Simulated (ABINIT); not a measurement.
# SnS (Pnma): modes at Γ and the response to a field, part 2 of 3

Aim: the zone-centre modes of SnS (Pnma).

ABINIT 10.8.3; DFT LDA, scalar-relativistic, plane waves, HGH norm-conserving pseudopotentials.

So far. Step 3 (Relaxing the cell and atoms): The volume changes by -5.6 % in this run and stands -5.6 % from the first cell. Step 4 (Self-consistent run for the response): The cell stands at -0.54 GPa: the relaxation ran with a smoothed and higher cutoff and on another k mesh. The relaxed cell has a, b, c = 10.984, 3.940, 4.222 Å (conventional setting).

### Step 6. Zone-centre response

The derivative of the wavefunctions by k comes first, since the response to a field is built on it; then the field and the displacements that symmetry doesn't supply are solved at q = 0.

It reads the wavefunctions written in step 4.

The input, dfpt_gamma.abi:

```
ndtset 2

# common to the responses
getwfk_filepath "gso_WFK"
kptopt 2
nqpt 1
qpt 0.0 0.0 0.0
asr 0
chneut 0

# d/dk
rfelfd1 2
rfdir1 1 1 1
iscf1 -3
tolwfr1 1.0d-20

# displacements, field
rfphon2 1
rfatpol2 1 8
rfdir2 1 1 1
rfelfd2 3
getddk2 1
tolvrs2 1.0d-10
prtwf2 0

# basis, mesh and filling
ecut 24.0
ixc 7
ngkpt 2 6 6
nshiftk 1
shiftk 0.5 0.5 0.5
istwfk *1
occopt 1
nband 20
nstep 100
diemac 9.0
prtebands 0
prtgsr 0
useylm 1

# cell and atoms
acell 20.756457 7.445003615 7.978900009
rprim 
    1.0 0.0 0.0
    0.0 1.0 0.0
    0.0 0.0 1.0
ntypat 2
znucl 50 16
natom 8
typat 1 1 1 1 2 2 2 2
xred 
    0.1181686546 0.25 0.1134904483
    0.3818313454 0.75 0.6134904483
    0.6181686546 0.25 0.3865095517
    0.8818313454 0.75 0.8865095517
    0.8528670407 0.25 0.4777708021
    0.6471329593 0.75 0.9777708021
    0.3528670408 0.25 0.0222291979
    0.1471329592 0.75 0.5222291979
pp_dirpath "./pseudo"
pseudos "Sn.hgh, S.hgh"
```

Run with:

```sh
> OMP_NUM_THREADS=1 mpirun -n 16 abinit dfpt_gamma.abi > dfpt_gamma.log
```

Numbers of over 12 decimals in the logs are rounded to 6 here.

dfpt_gamma.abo, the main output file:

```text
[banners, grids, parts of the stress and lines that vanish by symmetry left out]
- input  file    -> dfpt_gamma.abi
- output file    -> dfpt_gamma.abo
- root for input  files -> dfpt_gammai
[...]
DATASET    1 : space group Pn m a (# 62); Bravais oP (primitive ortho.)
[...]
nfft =      124416          nkpt =          36
[...]
DATASET    2 : space group Pn m a (# 62); Bravais oP (primitive ortho.)
[...]
nfft =      124416          nkpt =          36
[...]
== DATASET  1 ==================================================================
[...]
cutoff_energies: {ecut:  24.0, pawecutdg:  -1.0, }
[...]
Exchange-correlation functional for the present dataset will be:
  LDA: Perdew-Wang 92 LSD fit to Ceperley-Alder data - ixc=7
[...]
- 16.00000   6.00000     10605                znucl, zion, pspdat
[...]
Perturbation : derivative vs k along direction   1
[...]
-ETOT  1  -3.491637     -3.492E+00 1.631E-02 0.000E+00
 ETOT  2  -3.511417     -1.978E-02 3.884E-04 0.000E+00
 ETOT  3  -3.511780     -3.633E-04 2.033E-05 0.000E+00
 ETOT  4  -3.511792     -1.170E-05 7.709E-07 0.000E+00
 ETOT  5  -3.511792     -4.760E-07 5.630E-08 0.000E+00
[...]
At SCF step   16   max residual=  9.87E-21 < tolwfr=  1.00E-20 =>converged.
[...]
Perturbation : derivative vs k along direction   2
[...]
-ETOT  1  -28.743217556920     -2.874E+01 2.301E-01 0.000E+00
[...]
At SCF step   17   max residual=  9.94E-21 < tolwfr=  1.00E-20 =>converged.
[...]
Perturbation : derivative vs k along direction   3
[...]
-ETOT  1  -24.884396915695     -2.488E+01 1.485E-01 0.000E+00
[...]
At SCF step   17   max residual=  9.99E-21 < tolwfr=  1.00E-20 =>converged.
[...]
1        1       2.3048112171   -0.0000000000
     1        2       0.0000000000    0.0000000000
     1        3       0.0000000000    0.0000000000
     2        1       0.0000000000    0.0000000000
     2        2       2.9303786769    0.0000000000
     2        3       0.0000000000    0.0000000000
     3        1       0.0000000000    0.0000000000
     3        2       0.0000000000    0.0000000000
     3        3       2.7031832911    0.0000000000
[...]
== DATASET  2 ==================================================================
[...]
cutoff_energies: {ecut:  24.0, pawecutdg:  -1.0, }
[...]
Exchange-correlation functional for the present dataset will be:
  LDA: Perdew-Wang 92 LSD fit to Ceperley-Alder data - ixc=7
[...]
Perturbation : displacement of atom   1   along direction   1
[...]
-ETOT  1   3741.7615124849      3.111E+03 6.670E+00 5.378E+07
[...]
At SCF step   17       vres2   =  4.45E-12 < tolvrs=  1.00E-10 =>converged.
[...]
Perturbation : displacement of atom   1   along direction   2
[...]
-ETOT  1   9.616411     -5.229E+01 1.890E-01 1.982E+04
[...]
At SCF step   10       vres2   =  3.96E-11 < tolvrs=  1.00E-10 =>converged.
[...]
Perturbation : displacement of atom   1   along direction   3
[...]
-ETOT  1   16.199091041720     -5.689E+01 6.313E-01 3.908E+04
[...]
At SCF step   14       vres2   =  5.46E-11 < tolvrs=  1.00E-10 =>converged.
[...]
Perturbation : displacement of atom   5   along direction   1
[...]
-ETOT  1   14705.106392097      1.158E+04 2.272E+01 1.970E+08
[...]
At SCF step   17       vres2   =  2.58E-11 < tolvrs=  1.00E-10 =>converged.
[...]
Perturbation : displacement of atom   5   along direction   2
[...]
-ETOT  1   160.86430824577     -1.982E+02 1.070E+00 3.069E+05
[...]
Perturbation : displacement of atom   5   along direction   3
[...]
-ETOT  1   222.98265276632     -1.959E+02 2.026E+00 4.865E+05
[...]
Perturbation : homogeneous electric field along direction   1
[...]
-ETOT  1  -96.260186803350     -9.626E+01 1.567E+00 2.238E+04
[...]
Perturbation : homogeneous electric field along direction   2
[...]
-ETOT  1  -1327.1850713351     -1.327E+03 3.533E+01 4.470E+04
[...]
At SCF step   10       vres2   =  2.93E-11 < tolvrs=  1.00E-10 =>converged.
[...]
Perturbation : homogeneous electric field along direction   3
[...]
-ETOT  1  -862.41035975009     -8.624E+02 1.713E+01 7.236E+05
[...]
ETOT 11  -976.56479771528     -6.719E-11 2.274E-12 1.226E-08
 ETOT 12  -976.56479771527      7.503E-12 1.332E-13 9.063E-11
 At SCF step   12       vres2   =  9.06E-11 < tolvrs=  1.00E-10 =>converged.
[...]
Dielectric tensor, in cartesian coordinates,
[...]
1   10   1   10        12.7735214378        -0.0000000000
   1   10   2   10        -0.0000000000        -0.0000000000
   1   10   3   10        -0.0000000000        -0.0000000000
   2   10   1   10        -0.0000000000        -0.0000000000
   2   10   2   10        20.6205500515        -0.0000000000
   2   10   3   10        -0.0000000000        -0.0000000000
   3   10   1   10        -0.0000000000        -0.0000000000
   3   10   2   10        -0.0000000000        -0.0000000000
   3   10   3   10        17.0500384663        -0.0000000000
  Effective charges, in cartesian coordinates,
[...]
1    1   1   10         3.8894087462         0.0000000000
   2    1   1   10         0.0000000000         0.0000000000
   3    1   1   10         0.0380987213         0.0000000000
   1    2   1   10         3.8894087462         0.0000000000
   2    2   1   10         0.0000000000         0.0000000000
[...]
Effective charges, in cartesian coordinates,
[...]
2   10   1    8         0.0000000000         0.0000000000
   3   10   1    8        -0.5892454999         0.0000000000
   1   10   2    8         0.0000000000         0.0000000000
   2   10   2    8        -4.4397824033         0.0000000000
   3   10   2    8         0.0000000000         0.0000000000
   1   10   3    8        -0.4331625244         0.0000000000
   2   10   3    8         0.0000000000         0.0000000000
   3   10   3    8        -3.5954607135         0.0000000000
  Phonon wavevector (reduced coordinates) :  0.00000  0.00000  0.00000
 Phonon energies in Hartree :
[...]
Phonon frequencies in cm-1    :
-  5.819420E-01  1.553813E+00  1.978887E+00  4.023178E+01  4.818659E+01
-  5.650553E+01  6.789016E+01  6.792991E+01  6.798600E+01  8.347034E+01
-  9.302386E+01  9.792130E+01  1.468098E+02  1.670408E+02  1.820813E+02
-  1.836226E+02  1.950741E+02  1.972332E+02  2.109132E+02  2.186019E+02
-  2.268517E+02  2.271093E+02  2.273370E+02  2.755480E+02
  Phonon at Gamma, with non-analyticity in the
[...]
Phonon energies in Hartree :
[...]
Phonon frequencies in cm-1    :
-  5.819420E-01  1.978887E+00  7.503046E+00  4.023178E+01  4.818659E+01
-  5.650553E+01  6.789016E+01  6.792991E+01  6.841462E+01  8.347034E+01
-  9.302386E+01  9.792130E+01  1.468098E+02  1.670408E+02  1.836226E+02
-  1.950741E+02  1.972332E+02  2.109132E+02  2.168954E+02  2.268517E+02
-  2.271093E+02  2.273370E+02  2.753649E+02  2.755480E+02
  Phonon at Gamma, with non-analyticity in the
[...]
Phonon energies in Hartree :
[...]
Phonon frequencies in cm-1    :
-  5.819420E-01  1.553813E+00  2.184762E+00  4.023178E+01  4.818659E+01
-  5.650553E+01  6.789016E+01  6.792991E+01  6.798600E+01  8.347034E+01
-  9.302386E+01  9.792130E+01  1.670408E+02  1.820813E+02  1.836226E+02
-  1.950741E+02  1.972332E+02  2.109132E+02  2.186019E+02  2.268517E+02
-  2.271093E+02  2.273370E+02  2.489978E+02  2.755480E+02
  Phonon at Gamma, with non-analyticity in the
[...]
Phonon energies in Hartree :
[...]
Phonon frequencies in cm-1    :
-  8.677078E-01  1.553813E+00  1.978887E+00  4.023178E+01  4.818659E+01
-  5.650553E+01  6.789016E+01  6.792991E+01  6.798600E+01  8.347034E+01
-  9.302386E+01  1.024198E+02  1.468098E+02  1.670408E+02  1.820813E+02
-  1.950741E+02  1.972332E+02  2.109132E+02  2.163206E+02  2.186019E+02
-  2.268517E+02  2.273370E+02  2.657348E+02  2.755480E+02
[...]
fcart2     0.0000000000E+00  0.0000000000E+00  0.0000000000E+00
           strten2     0.0000000000E+00  0.0000000000E+00  0.0000000000E+00
================================================================================
```

Run time: 3.1 min. Hardware: 16 MPI ranks of Arm Neoverse V2, shared host; 49 min of CPU time.

Read from the output:

```
miss of the charge sum rule                                       : 1.869 e
largest acoustic frequency at the zone centre before the sum rule : 1.98 cm⁻¹
highest optical zone-centre mode (no LO-TO term)                  : 275.6 cm⁻¹
lowest optical zone-centre mode                                   : 40.23 cm⁻¹
mean high-frequency dielectric constant                           : 16.81
largest Born charge in size (third of the trace)                  : 3.930 e
```

Born charge (rows field, columns displacement), before the sum rule (e), principal values of the symmetric part by kind of site:

```csv
atom,atoms with these values,low,middle,high,mean
Sn1,4,3.42,4.02,4.35,3.93
S5,4,-4.44,-4.03,-2.99,-3.82
```

In full for Sn1:

```
 3.89  0.00  0.04
 0.00  4.35  0.00
-0.53  0.00  3.55
```

High-frequency dielectric tensor:

```
12.77  0.00  0.00
 0.00 20.62  0.00
 0.00  0.00 17.05
```

The acoustic modes at Γ come out as far as 2.0 cm⁻¹ from zero, where they should vanish, a small numerical error; the Born charges miss their sum rule by 1.9 e, too much: mesh or cutoff is short for the field response.

### Step 7. Zone-centre analysis

anaddb reads the merged derivatives, imposes the acoustic sum rule and charge neutrality, and adds the LO-TO term along chosen directions.

The input, anaddb.abi:

```
ddb_filepath "gamma_DDB"
output_file "anaddb.abo"
outdata_prefix "anaddb"
asr 1
chneut 1
enunit 2
eivec 1
nph1l 1
qph1l 0.0 0.0 0.0 1.0
dieflag 1
nph2l 3
qph2l 
    1.0 0.0 0.0 0.0
    0.0 0.0 1.0 0.0
    1.0 1.0 1.0 0.0
```

The input, mrgddb.in:

```
gamma_DDB
merged
2
dfpt_gammao_DS2_DDB
gso_DDB
```

Run with:

```sh
> mrgddb < mrgddb.in > mrgddb.log
> OMP_NUM_THREADS=1 anaddb anaddb.abi > anaddb.log
```

anaddb.abo, the main output file:

```text
[banners, grids, parts of the stress and lines that vanish by symmetry left out]
-outvars_anaddb: echo values of input variables ----------------------

 Flags :
[...]
Dielectric Tensor and Effective Charges
[...]
Effective charge tensors after
[...]
Phonon wavevector (reduced coordinates) :  0.00000  0.00000  0.00000
 Phonon energies in Hartree :
[...]
Phonon energies in meV     :
-  0.000000E+00  0.000000E+00  0.000000E+00  4.987609E+00  5.970414E+00
-  7.004771E+00  8.415756E+00  8.421448E+00  8.428954E+00  1.034843E+01
-  1.153373E+01  1.214064E+01  1.819593E+01  2.070469E+01  2.257262E+01
-  2.276655E+01  2.418665E+01  2.444828E+01  2.614471E+01  2.710239E+01
-  2.812199E+01  2.815433E+01  2.818658E+01  3.416090E+01
 Phonon frequencies in cm-1    :
-  0.000000E+00  0.000000E+00  0.000000E+00  4.022778E+01  4.815463E+01
-  5.649729E+01  6.787765E+01  6.792356E+01  6.798410E+01  8.346571E+01
-  9.302581E+01  9.792085E+01  1.467601E+02  1.669946E+02  1.820605E+02
-  1.836246E+02  1.950785E+02  1.971886E+02  2.108713E+02  2.185955E+02
-  2.268192E+02  2.270799E+02  2.273401E+02  2.755262E+02
 Phonon frequencies in Thz     :
-  0.000000E+00  0.000000E+00  0.000000E+00  1.205999E+00  1.443640E+00
-  1.693746E+00  2.034921E+00  2.036297E+00  2.038112E+00  2.502239E+00
-  2.788844E+00  2.935593E+00  4.399757E+00  5.006372E+00  5.458036E+00
-  5.504928E+00  5.848305E+00  5.911567E+00  6.321764E+00  6.553329E+00
-  6.799867E+00  6.807686E+00  6.815486E+00  8.260069E+00
 Phonon energies in Kelvin  :
-  0.000000E+00  0.000000E+00  0.000000E+00  5.787880E+01  6.928377E+01
-  8.128699E+01  9.766080E+01  9.772684E+01  9.781395E+01  1.200885E+02
[...]
-  3.263421E+02  3.267174E+02  3.270917E+02  3.964208E+02
[...]
-  1  0.00000000E+00  0.00000000E+00 -9.53726526E-04
-     0.00000000E+00  0.00000000E+00  0.00000000E+00
-  2  0.00000000E+00  0.00000000E+00 -9.53726526E-04
-     0.00000000E+00  0.00000000E+00  0.00000000E+00
-  3  0.00000000E+00  0.00000000E+00 -9.53726526E-04
-     0.00000000E+00  0.00000000E+00  0.00000000E+00
-  4  0.00000000E+00  0.00000000E+00 -9.53726526E-04
-     0.00000000E+00  0.00000000E+00  0.00000000E+00
-  5  0.00000000E+00  0.00000000E+00 -9.53726347E-04
-     0.00000000E+00  0.00000000E+00  0.00000000E+00
-  6  0.00000000E+00  0.00000000E+00 -9.53726347E-04
-     0.00000000E+00  0.00000000E+00  0.00000000E+00
-  7  0.00000000E+00  0.00000000E+00 -9.53726347E-04
-     0.00000000E+00  0.00000000E+00  0.00000000E+00
-  8  0.00000000E+00  0.00000000E+00 -9.53726347E-04
-     0.00000000E+00  0.00000000E+00  0.00000000E+00
[...]
-  1  0.00000000E+00  9.53726435E-04  0.00000000E+00
-     0.00000000E+00  0.00000000E+00  0.00000000E+00
-  2  0.00000000E+00  9.53726435E-04  0.00000000E+00
-     0.00000000E+00  0.00000000E+00  0.00000000E+00
[...]
-     0.00000000E+00  0.00000000E+00  0.00000000E+00
[...]
-     0.00000000E+00  0.00000000E+00  0.00000000E+00
[...]
-     0.00000000E+00  0.00000000E+00  0.00000000E+00
[...]
-     0.00000000E+00  0.00000000E+00  0.00000000E+00
[...]
-   1     Real    0.0000E+00  0.0000E+00  0.0000E+00  0.0000E+00  0.0000E+00  0.0000E+00  0.0000E+00
[...]
-   2     Real    0.0000E+00  0.0000E+00  0.0000E+00  0.0000E+00  0.0000E+00  0.0000E+00  0.0000E+00
[...]
-   3     Real    0.0000E+00  0.0000E+00  0.0000E+00  0.0000E+00  0.0000E+00  0.0000E+00  0.0000E+00
[...]
-   7     Real    0.0000E+00  0.0000E+00  0.0000E+00  0.0000E+00  0.0000E+00  0.0000E+00  0.0000E+00
[...]
-   8     Real    0.0000E+00  0.0000E+00  0.0000E+00  0.0000E+00  0.0000E+00  0.0000E+00  0.0000E+00
[...]
-   9     Real    3.8485E-06  0.0000E+00  0.0000E+00  0.0000E+00  0.0000E+00  0.0000E+00  3.8485E-06
[...]
Phonon at Gamma, with non-analyticity in the
[...]
Phonon energies in Hartree :
[...]
Phonon energies in meV     :
[...]
Phonon frequencies in cm-1    :
[...]
Phonon frequencies in Thz     :
[...]
Phonon energies in Kelvin  :
[...]
-  1.338434E+02  1.408863E+02  2.111550E+02  2.402679E+02  2.641949E+02
-  2.806744E+02  2.837105E+02  3.033968E+02  3.122404E+02  3.263421E+02
[...]
-  4 -9.44244733E-04  0.00000000E+00  2.61827200E-04
-     0.00000000E+00  0.00000000E+00  0.00000000E+00
-  5 -8.47624272E-04  0.00000000E+00  6.29384102E-05
-     0.00000000E+00  0.00000000E+00  0.00000000E+00
-  6 -8.47624272E-04  0.00000000E+00 -6.29384102E-05
-     0.00000000E+00  0.00000000E+00  0.00000000E+00
-  7  8.47624272E-04  0.00000000E+00  6.29384102E-05
-     0.00000000E+00  0.00000000E+00  0.00000000E+00
-  8  8.47624272E-04  0.00000000E+00 -6.29384102E-05
-     0.00000000E+00  0.00000000E+00  0.00000000E+00
[...]
-  1  0.00000000E+00  1.04868907E-03  0.00000000E+00
-     0.00000000E+00  0.00000000E+00  0.00000000E+00
[...]
Phonon at Gamma, with non-analyticity in the
[...]
Phonon energies in Hartree :
[...]
Phonon energies in meV     :
-  0.000000E+00  0.000000E+00  0.000000E+00  4.987609E+00  5.970414E+00
-  7.004771E+00  8.415756E+00  8.421448E+00  8.428954E+00  1.034843E+01
-  1.153373E+01  1.269659E+01  1.819593E+01  2.070469E+01  2.257262E+01
-  2.418665E+01  2.444828E+01  2.614471E+01  2.681103E+01  2.710239E+01
[...]
Phonon frequencies in cm-1    :
[...]
Phonon frequencies in Thz     :
[...]
Phonon energies in Kelvin  :
[...]
Phonon at Gamma, with non-analyticity in the
[...]
Phonon energies in Hartree :
[...]
Phonon energies in meV     :
[...]
Phonon frequencies in cm-1    :
[...]
Phonon frequencies in Thz     :
[...]
Phonon energies in Kelvin  :
[...]
-  1.338434E+02  1.424000E+02  2.318122E+02  2.402679E+02  2.632075E+02
-  2.806744E+02  2.837105E+02  3.033968E+02  3.127482E+02  3.212243E+02
[...]
-  7 -3.54219678E-05  2.99561741E-05  6.40325290E-04
-     0.00000000E+00  0.00000000E+00  0.00000000E+00
-  8 -4.69511079E-05  2.99561741E-05 -6.05069176E-04
-     0.00000000E+00  0.00000000E+00  0.00000000E+00
[...]
Direction                     Dielectric constant
[...]
0.00000   0.00000   1.00000     35.30914604
   1.00000   1.00000   1.00000     41.51879572
-
```

Run time: 0.52 s. Hardware: 1 thread.

Numbers from this step:

```
highest optical zone-centre mode (no LO-TO term) : 275.5 cm⁻¹
mean static dielectric constant                  : 41.52
highest mode moved by the LO-TO term             : 280.9 cm⁻¹
```

No LO-TO term; unit eigenvectors of the mass-weighted matrix, from anaddb's displacements. The modes at Γ (shares of kinetic energy by element, %):

```csv
mode,frequency (cm⁻¹),Sn %,S %
1,0.0,79,21
2,0.0,79,21
3,0.0,79,21
4,40.2,88,12
5,48.2,83,17
6,56.5,95,5
7,67.9,83,17
8,67.9,95,5
9,68.0,91,9
10,83.5,90,10
11,93.0,80,20
12,97.9,87,13
13,146.8,21,79
14,167.0,17,83
15,182.1,21,79
16,183.6,27,73
17,195.1,26,74
18,197.2,5,95
19,210.9,5,95
20,218.6,9,91
21,226.8,5,95
22,227.1,7,93
23,227.3,8,92
24,275.5,18,82
```

Displacements in mode 4 (40.2 cm⁻¹), the largest set to 1:
```
Sn1  0.23  0.00 -1.00
Sn2 -0.23  0.00 -1.00
Sn3  0.23  0.00  1.00
Sn4 -0.23  0.00  1.00
S5   0.05  0.00  0.73
S6  -0.05  0.00  0.73
S7   0.05  0.00 -0.73
S8  -0.05  0.00 -0.73
```

Displacements in mode 13 (146.8 cm⁻¹), the largest set to 1:
```
Sn1  0.00  0.27  0.00
Sn2  0.00  0.27  0.00
Sn3  0.00  0.27  0.00
Sn4  0.00  0.27  0.00
S5   0.00 -1.00  0.00
S6   0.00 -1.00  0.00
S7   0.00 -1.00  0.00
S8   0.00 -1.00  0.00
```

Static dielectric tensor (ions relaxed, fixed cell):

```
30.35  0.00  0.00
 0.00 58.90  0.00
 0.00  0.00 35.31
```

Before neutrality was imposed the Born charges missed it by 1.9 e, so ε₀, the LO modes and the intensities above are not converged in mesh or cutoff.

(Part 2 of 3 ends here.)

[Host names and launcher messages were left out of these logs when they were recorded.]

[Logs are printed without paths, hosts, clocks, repeated set-up lines and the standing remarks that a program may print on its own settings, such as how far it seeks lower states.]

[Hosts, paths, dates, database ids (printed as entryN), source tags and the programs' standing remarks are cut or masked in the printed files.]
